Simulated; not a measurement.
# Angle-resolved view of the (100) face of CsCl-type RuSi (slab Ru6Si5), part 3 of 3

Aim: the bands that angle-resolved photoemission would see on the (100) face of CsCl-type RuSi (slab Ru6Si5), and the vacuum level.

DFT, PBEsol, plane-wave PAW, default files, scalar-relativistic.

So far, work function, upper face (eV): step 2 (relaxing the atoms) 4.52; step 3 (layer-resolved bands, DOS and potential) 4.49.

## Step 5: Other settings: hamiltonian.hubbard

This step: DFT, PBEsol, plane-wave PAW, default files, scalar-relativistic; changed: hamiltonian.hubbard = {"sites": [{"species": "Ru", "l": "d", "u_eff": 5.0}], "double_counting": "amf"}.

System of this step: Si5Ru6. The cell holds 11 atoms: 6 Ru and 5 Si. Its edges and angles: a = 2.916 Å, b = 2.916 Å, c = 27.581 Å, α = 90.0°, β = 90.0°, γ = 90.0°. It derives from SiRu. How the cell was made: not stoichiometric; both faces alike. Regions: L1, 1 atom (1 Ru); L2, 1 atom (1 Si); L3, 1 atom (1 Ru); mid, 1 atom (1 Si); rest, 7 atoms (3 Si and 4 Ru). Vacuum lies along c.

Some settings are changed to see whether the read-outs move.

Input file input.yaml:

```yaml
crystal:
  lattice:
    - [2.91612407, 0.0, 0.0]
    - [0.0, 2.91612407, 0.0]
    - [0.0, 0.0, 27.58062035]
  atoms:
    - { symbol: Ru, position: [1.0, 1.0, 0.7577498466] }
    - { symbol: Si, position: [0.5, 0.5, 0.7134479593] }
    - { symbol: Ru, position: [1.0, 1.0, 0.6562301671] }
    - { symbol: Si, position: [0.5, 0.5, 0.605730909] }
    - { symbol: Ru, position: [1.0, 1.0, 0.552865455] }
    - { symbol: Si, position: [0.5, 0.5, 0.5] }
    - { symbol: Ru, position: [1.0, 1.0, 0.447134545] }
    - { symbol: Si, position: [0.5, 0.5, 0.394269091] }
    - { symbol: Ru, position: [1.0, 1.0, 0.3437698329] }
    - { symbol: Si, position: [0.5, 0.5, 0.2865520407] }
    - { symbol: Ru, position: [1.0, 1.0, 0.2422501534] }
kpoints:
  mp_grid: { grid: [12, 12, 1] }
scf:
  occupations: { method: fermi_dirac, width: 0.05 }
  n_extra_bands: 10
hamiltonian:
  xc: pbesol
  pseudopotentials: { kind: paw }
  hubbard: { sites: [{ species: Ru, l: d, u_eff: 5.0 }], double_counting: amf }
output:
  forces: true
  write_potential: true
  volumetric_format: []
  dos:
    projected: true
    de: 0.05
    e_range: [-30, 12]
    method: { smearing: { sigma: 0.15, scheme: gaussian } }
```

Started as:

```sh
$ dft run input.yaml --threads 4 --pin off --max-ram 14336MiB --backend cpu --events-out ev --progress --plain --runs-dir out
```

Wall time 16 s (4 threads of Arm Neoverse V1, shared host); peak memory 1.1 GiB.

Numbers from this step:

```yaml
free_energy: -38011.5977 eV
energy_at_zero_smearing: -38011.5797 eV
smearing_term_ts: 0.03605 eV
fermi_energy: 9.882 eV
symmetry_operations: 16
share_of_occupied_states_in_no_projected_shell: 0.0142 of the occupied states in the window
dos_at_the_fermi_level: 4.177 states/eV/cell
work_function_upper_face: 3.807 eV
work_function_lower_face: 3.807 eV
```

The DOS has structure finer than the step of the table below, so its rows give means over 0.5 eV, whole bins alone (the curve runs from -14.7 to 2.23 eV). Peaks (eV: height): total -5.78: 8.56, -1.98: 16.3, -0.97: 11.5, 1.62: 10.4; Ru 4d -9.28: 2.01, -4.17: 5.11, -1.98: 14.1, 1.62: 7.33; Si 3p -5.78: 3.80, -4.97: 2.98, -2.77: 1.64, 1.93: 2.18; Si 3s -9.38: 3.28, 0.72: 0.563, 1.93: 0.788; Ru 5s -10.47: 0.487, -5.78: 0.537, -2.08: 0.578, 1.52: 0.618.

* holds the states left over by the projection beside any projected weight of its own. Table of DOS by E, zero at the Fermi level; means over each step; values in states/eV/cell:

```
E (eV)   total    Ru 4d    Si 3p   Si 3s   Ru 5s   Ru 5p*
 -13.5       0        0        0  4.6e-6  8.3e-6        0
 -13.0  0.0685   6.1e-5  0.00239  0.0240  0.0417   2.1e-4
 -12.5   0.345  0.00115   0.0227   0.126   0.193  0.00196
 -12.0   0.612  0.00553   0.0615   0.236   0.303  0.00569
 -11.5   0.946   0.0188    0.128   0.392   0.394   0.0124
 -11.0    1.27   0.0507    0.205   0.564   0.432   0.0203
 -10.5    1.71    0.121    0.295   0.817   0.449   0.0312
 -10.0    2.35    0.301    0.397    1.20   0.407   0.0467
  -9.5    5.16     1.35    0.606    2.74   0.366   0.0933
  -9.0    4.33     1.52    0.513    2.11   0.134   0.0661
  -8.5    1.92    0.803    0.293   0.772  0.0254   0.0217
  -8.0   0.992    0.462    0.221   0.278  0.0243  0.00666
  -7.5   0.717    0.271    0.287  0.0822  0.0731  0.00418
  -7.0    1.51    0.511    0.719  0.0960   0.169   0.0149
  -6.5    3.25     1.42     1.48  0.0828   0.235   0.0335
  -6.0    6.71     3.06     2.98   0.211   0.381   0.0858
  -5.5    6.77     3.31     2.90   0.142   0.335   0.0925
  -5.0    6.73     3.61     2.60   0.155   0.254    0.108
  -4.5    6.61     4.19     2.13  0.0808  0.0755    0.134
  -4.0    5.75     4.04     1.48  0.0578  0.0586    0.116
  -3.5    5.45     4.10    0.961  0.0819   0.226   0.0817
  -3.0    11.5     9.71     1.25  0.0668   0.367    0.154
  -2.5    15.1     12.9     1.46  0.0897   0.439    0.230
  -2.0    15.5     13.3     1.14   0.198   0.516    0.351
  -1.5    12.0     10.3    0.950   0.194   0.255    0.320
  -1.0    10.6     9.03    0.896   0.162   0.228    0.323
  -0.5    5.74     4.49    0.626   0.273   0.141    0.212
   0.0    3.52     2.28    0.545   0.214   0.242    0.236
   0.5    2.69     1.31    0.469   0.402   0.305    0.207
   1.0    2.86     1.56    0.470   0.269   0.364    0.197
   1.5    7.88     5.27     1.44   0.484   0.485    0.197
```

This run's widths, added to any smearing of the DOS itself: Gaussian 0.3 eV, Lorentzian 0.05 eV plus 0.08 an eV of depth. The intensity by binding energy, zero at the Fermi level; values in % of the maximum within 13 eV:

```
binding energy (eV)  21.2 eV  60 eV  400 eV  1486.7 eV  5950 eV
               -1.0     1.25   1.27    1.27       1.27     1.33
               -0.5     2.04   2.12    2.07       2.07     2.13
                0.0     15.3   17.8    15.6       15.3     16.3
                0.5     40.0   44.1    40.5       39.8     40.6
                1.0     73.6   78.1    73.5       72.5     71.7
                1.5     82.5   83.4    82.5       82.3     81.6
                2.0     99.8   99.8    99.8       99.8     99.8
                2.5     92.9   88.9    93.1       93.8     93.3
                3.0     68.2   60.9    68.7       70.1     70.3
                3.5     37.1   35.5    37.8       38.1     38.6
                4.0     32.7   31.9    33.7       33.5     33.4
                4.5     31.7   31.2    33.1       32.8     33.0
                5.0     27.7   28.7    29.5       29.0     30.3
                5.5     24.7   25.9    26.9       26.4     28.5
                6.0     20.6   21.1    22.7       22.5     25.0
                6.5     12.3   12.4    13.7       13.7     15.8
                7.0     6.86   7.02    7.89       8.01     10.1
                7.5     4.85   5.19    5.74       5.99     8.15
                8.0     5.33   6.01    6.54       7.01     10.2
                8.5     7.03   8.28    9.08       10.0     15.8
                9.0     8.83   10.6    12.1       13.8     23.7
                9.5     7.61   9.41    11.2       13.3     25.0
               10.0     4.25   5.81    6.98       8.48     17.9
               10.5     2.37   3.63    4.36       5.46     12.9
               11.0     1.40   2.40    2.93       3.78     9.78
               11.5        -   1.65    2.04       2.69     7.45
               12.0        -   1.13    1.43       1.91     5.46
               12.5        -  0.783   0.983       1.31     3.69
               13.0        -  0.546   0.669      0.859     2.23
               13.5        -  0.405   0.480      0.588     1.35
               14.0        -  0.323   0.375      0.445    0.935
               14.5        -  0.269   0.309      0.358    0.707
```

Maxima picked by a test of local sharpness, so broad peaks and shoulders can be missing; peaks within 0.45 eV of a curve's cut are left out. Valence peaks, by row:

```
photon energy (eV)  binding energy (eV)  height (% of the maximum within 13 eV)  main shell  its share (%)
              21.2                  9.1                                   8.952       Ru 4d          93.55
              21.2                  4.2                                   33.63       Ru 4d          98.26
              21.2                    2                                     100       Ru 4d          99.52
              21.2                    1                                   73.81       Ru 4d          99.47
                60                 9.15                                   10.77       Ru 4d          66.84
                60                  4.2                                   32.82       Ru 4d          91.08
                60                    2                                     100       Ru 4d           97.7
                60                    1                                   78.33       Ru 4d          97.62
               400                  9.2                                   12.52       Ru 4d          65.52
               400                  4.2                                    34.8       Ru 4d          93.68
               400                    2                                     100       Ru 4d          97.97
               400                    1                                   73.72       Ru 4d          97.85
              1487                  9.2                                   14.49       Ru 4d          58.08
              1487                  4.2                                   34.62       Ru 4d          95.73
              1487                    2                                     100       Ru 4d           97.9
              5950                  9.3                                   26.02       Si 3s          60.07
              5950                 4.25                                   34.37       Ru 4d          91.74
              5950                    2                                     100       Ru 4d          92.84
              5950                    1                                   71.91       Ru 4d          93.41
```

Spectra as before, but with a recipe of its own (widths, and in some runs the light), which changes peak heights and what is resolved: Gaussian 0.3 eV, Lorentzian 0.05 eV plus 0.08 times the binding energy, unpolarised light, analyser at 54.7°, emission 0° from the normal, Fermi edge at 77 K; some photon energies differ too.

Side by side:

```
                               quantity  this run  base run  difference
         work function, upper face (eV)    3.8065    4.4915      -0.685
         work function, lower face (eV)    3.8065    4.4915      -0.685
DOS at the Fermi level (states/eV/cell)    4.1772    5.9509       -1.77
```

One result that differs is the work function, upper face, 3.81 eV against 4.49 eV.

The work function move by 0.69 eV at most against the base run.

## Step 6: Results

```json
{
  "work function": "4.49 eV",
  "Ru 4d centre of the filled part above −10 eV, from the plotted curve, layer 1": "-2.26 eV",
  "Ru 4d centre of the filled part above −10 eV, from the plotted curve, layer 3": "-3.18 eV",
  "Ru core shifts among the listed atoms, from the last listed one": "-0.79 to +0.00 eV",
  "Si core shifts among the listed atoms, from the last listed one": "-0.61 to +0.00 eV"
}
```

The Fermi level of the (100) face of CsCl-type RuSi (slab Ru6Si5) lies 4.49 eV below the vacuum. Only the strongest levels a point were stored, too few to count surface states. Core shifts: Ru -0.79 to +0.00 eV; Si -0.61 to +0.00 eV. Among the sites run, the most bound Ru 3d level is that of Ru9 (layer 3), bonded to 8 Si; the least bound, 0.79 eV shallower, that of Ru1 (layer 1), bonded to 4 Si. Electronegativity alone would give the other order, so something outweighs it here, such as the screening of the hole. Among the sites run, the most bound Si 2p level is that of Si21 (middle), bonded to 8 Ru; the least bound, 0.61 eV shallower, that of Si5 (layer 2), bonded to 8 Ru. At 21.2 eV the valence spectrum has its highest listed peaks within 10.8 eV at 1.6 eV (Ru 4d), 2.4 eV (Ru 4d), 3.0 eV (Ru 4d), 4.2 eV (Ru 4d) and 4.8 eV (Ru 4d). At 1486.7 eV the valence spectrum has its highest listed peaks within 13 eV at 1.6 eV (Ru 4d), 2.4 eV (Ru 4d), 3.0 eV (Ru 4d), 4.2 eV (Ru 4d) and 4.8 eV (Ru 4d). The shell named is the one with most of the intensity, cross sections included, not always the one with most states there. In the main run, from 1486.7 eV towards hard X-rays the Si 3s share grows by 10 points, as its cross section falls more slowly with photon energy than those of the shells it gains on. The structure comes from a computed Materials Project entry, not from a measurement. Small or evenly spaced maxima in the DOS and spectra can be ripples of the k-mesh or the slab's few quantum-well levels.

[Logs are printed without paths, hosts, clocks, repeated set-up lines and the standing remarks that a program may print on its own settings, such as how far it seeks lower states.]

[Hosts, paths, dates, database ids (printed as entryN), source tags and the programs' standing remarks are cut or masked in the printed files.]

[Maps of the electrostatic potential energy from the program leave out the sawtooth potential of an applied field or a dipole correction, so their vacuum need not be flat; work functions include it.]
